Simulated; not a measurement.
# GaN (P6_3mc):Cl_N, thermodynamic levels from a 72-atom cell

Aim: at which Fermi levels does Cl_N in GaN (P6_3mc) change its charge? The model is a cell of 72 host atoms with 1 N taken out and 1 Cl put in.

Program: an electronic-structure code. Level of theory: place-levels on r2SCAN runs: charge-transition levels and formation energies with image-charge correction and potential alignment at the atomic sites; PAW set soft_1. Results are calculated unless marked as measured.

**What experiment says.**

“Thermoelectric Properties of GaN with Carrier Concentration Modulation: An Experimental and Theoretical Investigation” (2020, arxiv:2008.11387) quotes from earlier work for GaN, wurtzite (bulk crystal): band gap (direct gap at Gamma, literature experimental value) 3.4 eV [Rounded literature gap quoted in passing in the theory part; sample, method and …].

### 1. Starting point

The cell holds 72 atoms: 36 Ga, 35 N and 1 Cl. Its edges and angles: a = 9.550 Å, b = 9.550 Å, c = 10.368 Å, α = 90.0°, β = 90.0°, γ = 120.0°. It derives from GaN (space group P6_3mc). Nearest the centre at fractional (0.556, 0.444, 0.438): Cl35 at 0.00 Å, Ga26 at 1.95 Å, Ga58 at 1.95 Å, Ga34 at 1.95 Å, Ga33 at 1.95 Å, N28 at 3.18 Å, N32 at 3.18 Å, N60 at 3.18 Å.

As a file:

```xyz
72
Lattice="9.5498 0.0000 0.0000 -4.7749 8.2704 0.0000 0.0000 0.0000 10.3677" Properties=species:S:1:pos:R:3 pbc="T T T"
Ga    1.5916    0.9189    2.5873
Ga    0.0000    1.8379    5.1792
N     1.5916    0.9189    4.5405
N     0.0000    1.8379    1.9486
Ga    1.5916    0.9189    7.7711
Ga    0.0000    1.8379   10.3630
N     1.5916    0.9189    9.7243
N     0.0000    1.8379    7.1324
Ga    0.0000    3.6757    2.5873
Ga   -1.5916    4.5947    5.1792
N     0.0000    3.6757    4.5405
N    -1.5916    4.5947    1.9486
Ga    0.0000    3.6757    7.7711
Ga   -1.5916    4.5947   10.3630
N     0.0000    3.6757    9.7243
N    -1.5916    4.5947    7.1324
Ga   -1.5916    6.4325    2.5873
Ga   -3.1833    7.3515    5.1792
N    -1.5916    6.4325    4.5405
N    -3.1833    7.3515    1.9486
Ga   -1.5916    6.4325    7.7711
Ga   -3.1833    7.3515   10.3630
N    -1.5916    6.4325    9.7243
N    -3.1833    7.3515    7.1324
Ga    4.7749    0.9189    2.5873
Ga    3.1833    1.8379    5.1792
N     4.7749    0.9189    4.5405
N     3.1833    1.8379    1.9486
Ga    4.7749    0.9189    7.7711
Ga    3.1833    1.8379   10.3630
N     4.7749    0.9189    9.7243
N     3.1833    1.8379    7.1324
Ga    3.1833    3.6757    2.5873
Ga    1.5916    4.5947    5.1792
Cl    3.1833    3.6757    4.5405
N     1.5916    4.5947    1.9486
Ga    3.1833    3.6757    7.7711
Ga    1.5916    4.5947   10.3630
N     3.1833    3.6757    9.7243
N     1.5916    4.5947    7.1324
Ga    1.5916    6.4325    2.5873
Ga    0.0000    7.3515    5.1792
N     1.5916    6.4325    4.5405
N     0.0000    7.3515    1.9486
Ga    1.5916    6.4325    7.7711
Ga    0.0000    7.3515   10.3630
N     1.5916    6.4325    9.7243
N     0.0000    7.3515    7.1324
Ga    7.9582    0.9189    2.5873
Ga    6.3665    1.8379    5.1792
N     7.9582    0.9189    4.5405
N     6.3665    1.8379    1.9486
Ga    7.9582    0.9189    7.7711
Ga    6.3665    1.8379   10.3630
N     7.9582    0.9189    9.7243
N     6.3665    1.8379    7.1324
Ga    6.3665    3.6757    2.5873
Ga    4.7749    4.5947    5.1792
N     6.3665    3.6757    4.5405
N     4.7749    4.5947    1.9486
Ga    6.3665    3.6757    7.7711
Ga    4.7749    4.5947   10.3630
N     6.3665    3.6757    9.7243
N     4.7749    4.5947    7.1324
Ga    4.7749    6.4325    2.5873
Ga    3.1833    7.3515    5.1792
N     4.7749    6.4325    4.5405
N     3.1833    7.3515    1.9486
Ga    4.7749    6.4325    7.7711
Ga    3.1833    7.3515   10.3630
N     4.7749    6.4325    9.7243
N     3.1833    7.3515    7.1324
```

The host's dielectric constants go in as inputs: (5.83, 5.83, 6.02) for the electrons alone, (10.10, 10.10, 11.19) with the ions, computed on the host (DFPT, PBEsol, on the r2SCAN cell), and a cell off the functional's own equilibrium shifts the ionic part.

The cell's shortest repeat is 9.5 Å.

### 2. What was run first

A transition level is the Fermi level at which two charge states cost the same, so each charge needs its own total energy, at its own relaxed structure.

Random displacements of about 0.05 Å break the site symmetry at the start, so that the relaxation can reach a distorted minimum if there is one. Forces are taken at one point at (¼, ¼, ¼). The cell holds 1 electron more than the neutral one, with a uniform background that keeps it neutral on the whole. The electron count is odd, so at least one spin is unpaired; this run locks the moment at 1 μB.

The sampling was tested on the host first: at the k-points planned (1x1x1 shifted 0.25 0.25 0.25) its energy lies -0.023 eV an atom from the dense-mesh value, a large miss, so this sampling is coarse for the host.

One of the inputs; charge, spin and start change from state to state.

The input, qm1_M1.relax/input.yaml:

```yaml
crystal:
  lattice:
    - [3.18327254, 0.0, 0.0]
    - [-1.59163627, 2.75679489, 0.0]
    - [0.0, 0.0, 5.18383161]
  atoms:
    - { symbol: Ga, position: [0.66666667, 0.33333333, 0.49910624] }
    - { symbol: Ga, position: [0.33333333, 0.66666667, 0.99910624] }
    - { symbol: "N", position: [0.66666667, 0.33333333, 0.87589376] }
    - { symbol: "N", position: [0.33333333, 0.66666667, 0.37589376] }
  supercell: [3, 3, 2]
  defects: [{ substitution: { at: 34, symbol: Cl } }]
total_charge: -1
basis:
  ecutwfc: 500
  xc_grid: 2
hamiltonian:
  xc: r2scan
  pseudopotentials: { kind: paw, paw: { folder: soft_1 } }
kpoints:
  mp_grid: { grid: [1, 1, 1], shift: [0.25, 0.25, 0.25] }
magnetization:
  spin_polarized: true
  initial_magnetization: 1
  spin_locking: { lock_magnetization: hard }
scf:
  occupations: { method: fixed }
  max_iter: 60
output:
  forces: true
  charged_corrections: { epsilon: [5.83, 5.83, 6.02], static_epsilon: [10.1, 10.1, 11.19] }
relax:
  f_tol: 0.02
  max_steps: 80
  random_displacement: { amplitude: 0.05, seed: 6346 }
checkpoint:
  write: "../qm1_M1.relax.run"
  compress: false
  write_wavefunctions: true
  write_every: 100000
```

Run with:

```bash
$ dft run input.yaml --threads 4 --pin off --max-ram 15073MiB --backend cpu --events-out ev --progress --plain --runs-dir out
```

Defect states can disperse in a cell of this size, so the energy is taken again at a 2×2×2 shifted mesh, on the relaxed structure.

The run of this state that the levels use, under r2SCAN:

The input, qm1_M1.point/input.yaml:

```yaml
crystal:
  checkpoint: "../qm1_M1.relax.run"
  host: checkpoint
total_charge: -1
basis:
  ecutwfc: 500
  xc_grid: 2
hamiltonian:
  xc: r2scan
  pseudopotentials: { kind: paw, paw: { folder: soft_1 } }
kpoints:
  mp_grid: { grid: [2, 2, 2], shift: [0.5, 0.5, 0.5] }
magnetization:
  spin_polarized: true
  initial_magnetization: 1
  spin_locking: { lock_magnetization: hard }
scf:
  occupations: { method: fermi_dirac, width: 0.01 }
  max_iter: 60
output:
  forces: true
  eigenvalues: true
  charged_corrections:
    epsilon: [5.83, 5.83, 6.02]
    static_epsilon: [10.1, 10.1, 11.19]
    defect_position: [0.555556, 0.444444, 0.437947]
  eigenstates: { localisation: true }
  populations: true
  efg: {}
checkpoint:
  read: "../qm1_M1.relax.run"
  write: "../qm1_M1.point.run"
  compress: false
  write_wavefunctions: false
  write_every: 100000
```

Relaxations under r2SCAN at one point at (¼, ¼, ¼); times on 4 threads of Intel Xeon 6975P-C (Granite Rapids), shared host:

| charge | moment (μB) | occupations | outcome | steps | largest displacement against the far atoms (Å) | time |
| --- | --- | --- | --- | --- | --- | --- |
| −1 | 1 | fixed | converged | 16 | 0.79 | 11 min |
| 0 | 0 | fixed | converged | 8 | 0.48 | 2.6 min |
| +1 | 1 | fixed | converged | 11 | 0.49 | 7.3 min |
| +2 | 0 | fixed | converged | 6 | 0.49 | 1.9 min |
| 0 | 2 | fixed | converged | 9 | 0.59 | 5.8 min |

Single points under r2SCAN at a 2×2×2 shifted mesh; times on 4 threads of Intel Xeon 6975P-C (Granite Rapids), shared host:

| charge | moment (μB) | occupations | outcome | time |
| --- | --- | --- | --- | --- |
| −1 | 1 | fermi-dirac | converged | 3.2 min |
| 0 | 0 | fermi-dirac | converged | 1.8 min |
| +1 | 1 | fermi-dirac | converged | 3.6 min |
| +2 | 0 | fermi-dirac | converged | 84 s |
| 0 | 2 | fermi-dirac | converged | 3.9 min |

Distances (Å) from Cl35 to the nearest atoms after relaxation with r2SCAN:

| charge | moment (μB) | 1. | 2. | 3. | 4. | 5. | 6. |
| --- | --- | --- | --- | --- | --- | --- | --- |
| −1 | 1 | Ga 2.35 | Ga 2.36 | Ga 2.37 | Ga 2.66 | N 3.12 | N 3.13 |
| 0 | 0 | Ga 2.36 | Ga 2.37 | Ga 2.39 | Ga 2.41 | N 3.20 | N 3.20 |
| 0 | 2 | Ga 2.28 | Ga 2.30 | Ga 2.30 | Ga 2.56 | N 2.94 | N 2.95 |
| +1 | 1 | Ga 2.35 | Ga 2.35 | Ga 2.36 | Ga 2.40 | N 3.20 | N 3.20 |
| +2 | 0 | Ga 2.33 | Ga 2.33 | Ga 2.34 | Ga 2.40 | N 3.20 | N 3.20 |

### 3. place-levels, r2SCAN

A charged cell interacts with its images and the background, and its potential has another zero than the host's. place-levels removes the first by a point-charge model, screened by the static dielectric constant since the ions have relaxed around the charge, and the second by comparing potentials at atoms far from the defect.

The host is a run of the defect-free crystal in the same cutoffs, grids and k-points, so that basis and sampling errors cancel in part in the differences. The host is run in a cell of 4 atoms on a matching mesh. Its band edges are searched through the zone by a band path, so the gap is smaller than, or equal to, that on the mesh. Chemical potentials are energies per atom of N (N2 molecule) and Cl (Cl2 molecule), run with the same functional and cutoff.

The input, levels.point.yaml:

```yaml
host:
  run: host.point.run
states: [qm1_M1.point.run, q0.point.run, qp1_M1.point.run, qp2.point.run, q0_M2.point.run]
geometry_from:
  qm1_M1.point.run: qm1_M1.relax.run
  q0.point.run: q0.relax.run
  qp1_M1.point.run: qp1_M1.relax.run
  qp2.point.run: qp2.relax.run
  q0_M2.point.run: q0_M2.relax.run
  host.point.run: host.relax.run
chemical_potentials:
  "N":
    energy: -384.814403
    dataset: "<sha256 of the dataset>"
  Cl:
    energy: -1083.515636
    dataset: "<sha256 of the dataset>"
epsilon: [5.83, 5.83, 6.02]
static_epsilon: [10.1, 10.1, 11.19]
vertical:
  - { from: qm1_M1.point.run, to: qm1_M1.point_neutral.run }
  - { from: qp1_M1.point.run, to: qp1_M1.point_neutral.run }
  - { from: qp2.point.run, to: qp2.point_neutral.run }
```

Run with:

```bash
$ dft place-levels levels.point.yaml -- --threads 4 --pin off --max-ram 15073MiB
```

Numbers of over 12 decimals in the logs are rounded to 6 here.

Log:

```text
[... repeated set-up lines and file paths are left out, and long positions are rounded to six places ...]
(+2/+1) 2.388 eV above the valence edge (+2.952 eV without the band-filling correction), in the conduction band
(+1/0) 2.406 eV above the valence edge (+3.238 eV without the band-filling correction), in the conduction band
(0/-1) 3.583 eV above the valence edge (+3.722 eV without the band-filling correction), in the conduction band
formation energy of charge +2: -0.511 eV with the Fermi level at the valence edge
formation energy of charge +1: +1.876 eV with the Fermi level at the valence edge
formation energy of charge 0: +4.283 eV with the Fermi level at the valence edge
formation energy of charge -1: +7.866 eV with the Fermi level at the valence edge
vertical -1 to 0: no energy, since no alignment is typed
  the change from vertical[0].from (qm1_M1.point.run) to vertical[0].to (qm1_M1.point_neutral.run): by its potential at epsilon [5.83, 5.83, 6.02] it stands at 0.374 0.094 0.542, with an rms radius of about 5.6 Å (2.6 3.3 3.6 Å across the planes of the cell's [...]
vertical +1 to 0: no energy, since no alignment is typed
  the change from vertical[1].from (qp1_M1.point.run) to vertical[1].to (qp1_M1.point_neutral.run): by its potential at epsilon [5.83, 5.83, 6.02] it stands at 0.330 0.667 0.545, with an rms radius of about 5.8 Å (3.3 3.2 3.5 Å across the planes of the cell's [...]
vertical +2 to 0: no energy, since no alignment is typed
  the change from vertical[2].from (qp2.point.run) to vertical[2].to (qp2.point_neutral.run): by its potential at epsilon [5.83, 5.83, 6.02] it stands at 0.345 0.655 0.541, with an rms radius of about 5.8 Å (3.3 3.3 3.5 Å across the planes of the cell's [...]
  edges by r2scan, gap 2.352 eV; the host is sampled to repeats of 19.10 Å
  the defect's cells are sampled to repeats of 19.10 Å, like sampling
  charge +2: -151068.2270 eV with its correction of +1.060 eV, at epsilon [10.1, 10.1, 11.19], aligned at sites: +0.1104 eV, mean over 33 atomic sites at or beyond 4.77 Å from the defect at [0.5556, 0.4444, 0.4379], with -0.006413 for the charge's moments and [...]
  charge +1: -151055.8049 eV with its correction of +0.397 eV, at epsilon [10.1, 10.1, 11.19], aligned at sites: +0.1874 eV, mean over 33 atomic sites at or beyond 4.77 Å from the defect at [0.5556, 0.4444, 0.4379], with -0.006234 for the charge's moments and [...]
  charge 0: +0.000 eV for its dipole among its images, +0.012 omitted
  charge -1: -151029.9055 eV with its correction of -0.109 eV, at epsilon [10.1, 10.1, 11.19], aligned at sites: +0.3184 eV, mean over 33 atomic sites at or beyond 4.77 Å from the defect at [0.5556, 0.4444, 0.4379], with +0.024867 for the charge's moments and [...]
  charge 0: states[4] (q0_M2.point.run) stands 0.772 eV higher, with a moment of 2.00 μB against 0.00
  of states[3] (qp2.point.run): it parts from the run at its places by a charge that spreads by about 3.3 Å along one vector (1.4 Å or more is wide), by its potential at epsilon [5.83, 5.83, 6.02], taken for that of held ions (one typed too small widens it), [...]
  of states[2] (qp1_M1.point.run): how wide its charge is, is not read beside other atoms or cores, and a band state would take no correction. [...]
  of states[1] (q0.point.run): a band-filling correction moves a carrier to the host's band edge, which changes its energy by -1.396 eV; [...]
  of states[0] (qm1_M1.point.run): it parts from the run at its places by a charge that spreads by about 3.3 Å along one vector (1.4 Å or more is wide), by its potential at epsilon [5.83, 5.83, 6.02], taken for that of held ions (one typed too small widens [...]
  of states[4] (q0_M2.point.run): its displacements don't fall off away from the defect: farther atoms stand 0.03 Å off the host's places. [...]
  of vertical[0].from (qm1_M1.point.run): its moments are held at its close (magnetization.spin_locking), by a field of 0.188 eV a Bohr magneton, and its energy and levels are of the state that this holds: a run that lets them go can end lower; [...]
  of vertical[1].from (qp1_M1.point.run): its displacements don't fall off away from the defect: farther atoms stand 0.017 Å off the host's places. [...]
  of vertical[1].to (qp1_M1.point_neutral.run): its displacements don't fall off away from the defect: farther atoms stand 0.017 Å off the host's places. [...]
  of vertical[2].from (qp2.point.run): its displacements don't fall off away from the defect: farther atoms stand 0.018 Å off the host's places. [...]
  of vertical[2].to (qp2.point_neutral.run): its displacements don't fall off away from the defect: farther atoms stand 0.018 Å off the host's places. [...]
```

Wall time 0.52 s (4 threads of Intel Xeon 6975P-C (Granite Rapids), shared host).

(Part 1 of 2 ends here.)

[Logs are printed without paths, hosts, clocks, repeated set-up lines and the standing remarks that a program may print on its own settings, such as how far it seeks lower states.]

[Hosts, paths, dates, database ids (printed as entryN), source tags and the programs' standing remarks are cut or masked in the printed files.]

[Where a table of states has a column of steps, it counts the stored structures, which are thinned; the runs took as many ionic steps or more.]

[A defect's name tells the site on which it was built; relaxed atoms can leave that site.]

[For some hosts the program warned that the k-mesh of the response run may be too coarse for force constants and the static dielectric constant; such warnings are not shown here.]
